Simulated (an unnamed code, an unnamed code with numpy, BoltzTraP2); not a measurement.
**How the level of theory moves the band edges of RaF2**

Which level of theory is worth its cost for the band edges of RaF2?

Program: the unnamed code. Level of theory: DFT PBE, scalar-relativistic, plane waves, PseudoDojo norm-conserving pseudopotentials, in the first sound run; inputs show where later runs differ. Results are calculated unless marked as measured.

The database entry behind the starting cell is an old determination (1936), so it need not match the best structure at ambient conditions.

## (1) Starting point

It takes space group Fm-3m (No. 225, cubic). The conventional cell has a = 6.368 Å, b = 6.368 Å, c = 6.368 Å, α = 90.00°, β = 90.00°, γ = 90.00°. Nearest to Ra lie 8 F at 2.76 Å. Nearest to F lie 4 Ra at 2.76 Å. Farther neighbours and most contacts between anions are not listed.

Structure file:

```cif
data_structure
_symmetry_space_group_name_H-M 'Fm-3m'
_symmetry_Int_Tables_number 225
_cell_length_a 6.3680
_cell_length_b 6.3680
_cell_length_c 6.3680
_cell_angle_alpha 90.000
_cell_angle_beta 90.000
_cell_angle_gamma 90.000
_cell_volume 258.23
loop_
_atom_site_label
_atom_site_type_symbol
_atom_site_symmetry_multiplicity
_atom_site_Wyckoff_symbol
_atom_site_fract_x
_atom_site_fract_y
_atom_site_fract_z
_atom_site_occupancy
Ra1 Ra 4 a 0.00000 0.00000 0.00000 1
F1 F 8 c 0.25000 0.75000 0.75000 1
```

## (2) Run at the given cell

The cell keeps its given size, so that the results do not carry the functional's error in volume. Symmetry or small forces leave the ions in place.

input.yaml

```yaml
crystal:
  lattice:
    - [0.0, 3.184, 3.184]
    - [3.184, 0.0, 3.184]
    - [3.184, 3.184, 0.0]
  atoms:
    - { symbol: Ra, position: [0.0, 0.0, 0.0] }
    - { symbol: F, position: [0.25, 0.25, 0.25] }
    - { symbol: F, position: [0.75, 0.75, 0.75] }
kpoints:
  mp_grid: { grid: [6, 6, 6] }
hamiltonian:
  xc: pbe
  pseudopotentials: { kind: nc, accuracy: standard }
scf:
  occupations: { method: gaussian, width: 0.02 }
output:
  forces: true
  stress: true
  eigenvalues: true
  populations: true
```

The run is started by

```sh
$ dft run input.yaml --threads 4 --pin off --max-ram 9216MiB --backend cpu --events-out ev --progress --plain --runs-dir out
```

Numbers of over 12 decimals in the logs are rounded to 6 here.

Output:

```text
Engine: dft, x86_64-unknown-linux-gnu
Pseudopotentials: kind: nc
Pseudopotential: Ra, nc, valence charge 20, recommended cutoff 690 eV (normal), Ra.nc.paw
Pseudopotential: F, nc, valence charge 7, recommended cutoff 1142.878222 eV (normal), F.nc.paw (PseudoDojo's, or run here from an input of PseudoDojo's; its table is named by hamiltonian.pseudopotentials.accuracy)
Functional definition: PBE
[...]
k-point 1: bands = [... 13 lower, 3.9814, 4.7813, 4.9636, 4.9636, 11.8901, 14.8653, 14.8653, 16.6509]
  k-point 2: bands = [... 13 lower, 4.4302, 4.6059, 4.9801, 4.9801, 13.1960, 14.7652, 14.7652, 15.5292]
  k-point 15: bands = [... 13 lower, 4.7664, 4.7955, 4.8584, 4.9246, 12.5969, 14.9758, 15.6616, 16.2383]
--- Löwdin populations: 3 sites ---
  site symbol       q [e]
     0     Ra     19.0220
     1      F      7.4535
     2      F      7.4535
  spilling = 0.002085 (of n_electrons = 34.000000)
[key lines of the parts left out:]
SCF converged after 9 iterations
Free energy (F): -5203.247661 eV
Fermi energy:    8.168302 eV
P = ⅓ Tr σ = 1.7309 GPa (17.309 kbar)
```

Run time: 1.6 s. Hardware: 4 threads of Intel Xeon Platinum 8375C at 2.90GHz (Ice Lake), shared host; peak memory 0.58 GiB; 5.8 s of CPU time.

Numbers from this step:

```yaml
free_energy: -5203.2477 eV
pressure: 1.731 GPa
energy_per_atom: -1734.4159 eV
volume_per_atom: 21.52 Å³/atom
vbm_k: 0.1667, 0.3333, -0.5
cbm_k: 0, 0, 0
gap_on_the_ground_state_mesh: 6.113 eV
direct_gap_on_the_ground_state_mesh: 6.254 eV
```

At this level the gap is 6.11 eV on the k-mesh of the self-consistent run, which can miss the band edges.

## (3) Effective masses

The curvature is taken from levels at small steps around each extremum, in 13 directions and at two step lengths.

input.yaml, the sections that differ from step 2:

```yaml
scf:
  occupations: { method: gaussian, width: 0.01 }
  n_extra_bands: 9
output:
  eigenvalues: true
  eigenstates:
    kpoints:
      - [0.0, 0.0, 0.0]
      - [0.0, 0.004053995, 0.004053995]
      - [0.004053995, 0.0, 0.004053995]
      - [0.004053995, 0.004053995, 0.0]
      - [0.002866607, 0.002866607, 0.005733214]
      - [-0.002866607, 0.002866607, 0.0]
      - [0.002866607, 0.005733214, 0.002866607]
      - [-0.002866607, 0.0, 0.002866607]
      [... 98 more points cut here ...]
checkpoint:
  read: start.run
  write: ck
  compress: false
  write_wavefunctions: false
  write_every: 100000
# crystal, kpoints, hamiltonian: as in step 2
```

Output:

```text
Warning: checkpoint.read: basis.xc_grid differs: saved 2, current 1 (points along each axis for each point of the dense box; where the key is left out runs that use forces, runs that use the stress, dielectric runs by a finite field, finite-displacement phonons, runs of phonons.displacement_patterns under a GGA or a meta-GGA, phonons by method: dfpt, dielectric runs by the response, runs on support functions, runs on [...]
[...]
--- Band table (eV; the first three rows and the last of 16) ---
  k-point 0: bands = [... 13 lower, 3.6975, 4.9708, 4.9708, 4.9708, 11.2246, 14.9650, 14.9650, 17.0630, ... 5 higher]
  k-point 1: bands = [... 13 lower, 3.9817, 4.7815, 4.9639, 4.9639, 11.8901, 14.8653, 14.8653, 16.6510, ... 5 higher]
  k-point 2: bands = [... 13 lower, 4.4304, 4.6061, 4.9803, 4.9803, 13.1961, 14.7652, 14.7652, 15.5293, ... 5 higher]
  k-point 15: bands = [... 13 lower, 4.7667, 4.7958, 4.8586, 4.9249, 12.5969, 14.9758, 15.6616, 16.2383, ... 5 higher]
[key lines of the parts left out:]
SCF converged after 3 iterations
Free energy (F): -5203.247662 eV
Fermi energy:    8.168372 eV
```

It took 7.4 s on 4 threads; peak memory 0.75 GiB; 29 s of CPU time.

This step gave:

```yaml
gap: 6.085 eV
least_direct_gap_at_the_extrema: 6.254 eV
```

Principal masses from central differences at 0.008 and 0.03 1/Å; none where several bands meet, where no mass tensor could be fitted or where the gap at the point is too small for a parabola. Band extrema:

```
      band     point  k1      k2       k3  valleys in the zone  degeneracy  E - E_VBM (eV)  direct gap there (eV)  m1 (m_e)  m2 (m_e)  m3 (m_e)  DOS mass of one valley (m_e)  conductivity mass (m_e)  non-parabolicity (1/eV)
conduction         Γ   0       0        0                    1           1           6.085                  6.254     0.418     0.418     0.418                         0.418                    0.418                        -
   valence  Γ-K 0.65   0  0.2439  -0.2439                   12           1               0                  8.143       2.5      3.11       7.8                          3.93                     3.53                        -
```

The refined gap is 6.085 eV, 28 meV under the value on the ground-state mesh, which misses an extremum. Spin–orbit coupling is left out, and with these heavy atoms it can move the edges and change the masses.

## (4) Ground state, PBE with spin–orbit coupling

This step: DFT PBE, spin-orbit coupling, plane waves, PseudoDojo norm-conserving pseudopotentials (unnamed code).

input.yaml, the sections that differ from step 3:

```yaml
hamiltonian:
  xc: pbe
  pseudopotentials: { kind: nc_fr, accuracy: standard }
scf:
  occupations: { method: gaussian, width: 0.01 }
output:
  forces: true
  stress: true
  eigenvalues: true
  populations: true
magnetization:
  noncollinear: true
  spin_orbit: true
# crystal, kpoints: as in step 3
# checkpoint: removed
```

Output:

```text
[...]
non-collinear run that drives no moment, with spin-orbit: no starting moment large enough to seed its density (crystal.atoms[].spin), no starting occupations that ask for one, no magnetisation constraint and no magnetic field, so the semilocal B_xc is pinned to zero
Crystal: 3 atoms, lattice volume = 64.558 Å³
[...]
k-point 2: bands = [... 30 lower, 4.9406, 4.9406, 5.1568, 5.1568, 13.1621, 13.1621, 14.7363, 14.7363, ... 4 higher]
  k-point 15: bands = [... 30 lower, 4.9240, 4.9240, 5.1769, 5.1769, 12.5789, 12.5789, 14.9371, 14.9371, ... 4 higher]
--- Löwdin populations: 3 sites ---
  site symbol       q [e]
     0     Ra     19.0216
     1      F      7.4536
     2      F      7.4536
  spilling = 0.002096 (of n_electrons = 34.000000)
[key lines of the parts left out:]
SCF converged after 9 iterations
Magnetization: |M| = 0.0000 μB,  M = (+0.0000, +0.0000, +0.0000) μB
Free energy (F): -5213.336280 eV
Fermi energy:    8.267928 eV
P = ⅓ Tr σ = 1.6467 GPa (16.467 kbar)
```

The job ended after 9.2 s (4 threads; peak memory 1.2 GiB).

This step gave:

```yaml
free_energy: -5213.3363 eV
pressure: 1.647 GPa
energy_per_atom: -1737.7788 eV
vbm_k: 0, -0.5, -0.5
gap_on_the_ground_state_mesh: 5.881 eV
direct_gap_on_the_ground_state_mesh: 6.149 eV
```

For the gap on the ground-state mesh, step 2 gave 6.11 eV; this run, with PBE spin-orbit PseudoDojo norm-conserving and smearing width 0.01 eV, gives 5.88 eV.

## (5) Curvature at the band edges, PBE with spin–orbit coupling

input.yaml, the sections that differ from step 4:

```yaml
scf:
  occupations: { method: gaussian, width: 0.01 }
  n_extra_bands: 18
output:
  eigenvalues: true
  eigenstates:
    kpoints:
      - [0.0, 0.0, 0.0]
      - [0.0, 0.004053995, 0.004053995]
      - [0.004053995, 0.0, 0.004053995]
      - [0.004053995, 0.004053995, 0.0]
      - [0.002866607, 0.002866607, 0.005733214]
      - [-0.002866607, 0.002866607, 0.0]
      - [0.002866607, 0.005733214, 0.002866607]
      - [-0.002866607, 0.0, 0.002866607]
      [... 98 more points cut here ...]
checkpoint:
  read: start.run
  write: ck
  compress: false
  write_wavefunctions: false
  write_every: 100000
# crystal, kpoints, hamiltonian, magnetization: as in step 4
```

Output:

```text
[...]
Crystal: 3 atoms, lattice volume = 64.558 Å³
Basis set: ecut = 1142.878222 eV, 5769 PW (Γ)
Bands: 52, of which v1, the nominal top of the filled ones, is band 34 counted from 1 (33 counted from 0)
Symmetry: 48 space group operations + 48 with time reversal
[...]
k-points: 16 of 216
[...]
k-point 0: bands = [... 30 lower, 5.0592, 5.0592, 5.0592, 5.0592, 11.2084, 11.2084, 14.9557, 14.9557, ... 14 higher]
  k-point 1: bands = [... 30 lower, 4.9460, 4.9460, 5.0767, 5.0767, 11.8687, 11.8687, 14.8502, 14.8502, ... 14 higher]
  k-point 2: bands = [... 30 lower, 4.9406, 4.9406, 5.1568, 5.1568, 13.1622, 13.1622, 14.7363, 14.7363, ... 14 higher]
  k-point 15: bands = [... 30 lower, 4.9240, 4.9240, 5.1769, 5.1769, 12.5789, 12.5789, 14.9371, 14.9371, ... 14 higher]
[key lines of the parts left out:]
SCF converged after 2 iterations
Magnetization: |M| = 0.0000 μB,  M = (+0.0000, +0.0000, +0.0000) μB
Free energy (F): -5213.336280 eV
Fermi energy:    8.267931 eV
```

Run time: 77 s. Hardware: 4 threads; peak memory 2.2 GiB.

Numbers from this step:

| Quantity | Value |
| --- | --- |
| gap | 5.881 eV |
| valence splittings | 0.534, 0.5692 eV below the top, at the valence-band maximum |
| least direct gap at the extrema | 6.149 eV |

Principal masses from central differences at 0.008 and 0.03 1/Å; none where several bands meet, where no mass tensor could be fitted or where the gap at the point is too small for a parabola. Band extrema:

```
      band  point  k1    k2    k3  valleys in the zone  degeneracy  E - E_VBM (eV)  direct gap there (eV)  m1 (m_e)  m2 (m_e)  m3 (m_e)  DOS mass of one valley (m_e)  conductivity mass (m_e)  non-parabolicity (1/eV)
conduction      Γ   0     0     0                    1           2           5.881                  6.149     0.421     0.421     0.421                         0.421                    0.421                        -
   valence      X   0  -0.5  -0.5                    3           2               0                  7.069      2.31      2.31      25.3                          5.13                     3.31                        -
```

The gap goes from 6.08 eV at the first level to 5.88 eV, with spin–orbit coupling as the only change.

## (6) The levels side by side

This step: a comparison of the levels above (unnamed code with numpy post-processing).

Conductivity masses. Electrons: from the curvature at the edge. Holes: thermal values at 300 K, over all valleys and branches. CPU times add up the ground-state, band and mass runs of each level on shared hosts; where the first level's ground state is a relaxation, they do not compare like with like.

```
                                                                level  gap (eV)          VBM  CBM  electron conductivity mass (mₑ)  hole conductivity mass (mₑ)  CPU (s)
                     PBE, PseudoDojo norm-conserving pseudopotentials     6.085  Γ–K at 0.65    Γ                            0.418                         4.72      107
PBE, spin-orbit coupling, PseudoDojo norm-conserving pseudopotentials     5.881            X    Γ                            0.421                          6.1      713
```

## (7) Summary of results

- PBE, PseudoDojo norm-conserving pseudopotentials: gap 6.08 eV, Γ–K at 0.65 to Γ, electron conductivity mass 0.418 mₑ
- PBE, spin-orbit coupling, PseudoDojo norm-conserving pseudopotentials: gap 5.88 eV, X to Γ, electron conductivity mass 0.421 mₑ

In words: The electron mass moves less than the gap (0.42 to 0.42 mₑ), so the choice among these levels matters little for it. Spin–orbit coupling changes the gap by -0.20 eV. The widest gap comes from a level without spin–orbit coupling, which acts on the edges that have heavy-atom p or d character. Every level here is semilocal, and such functionals tend to give gaps that are too small, so their spread is no measure of the error. All levels share one cell, so the differences come from the level of theory, with the cutoffs and files that go with it.

[Launcher and loader lines and one remark on files are left out of these logs.]

[Logs are printed without paths, hosts, clocks, repeated set-up lines and the standing remarks that a program may print on its own settings, such as how far it seeks lower states.]

[Hosts, paths, dates, database ids (printed as entryN), source tags and the programs' standing remarks are cut or masked in the printed files.]
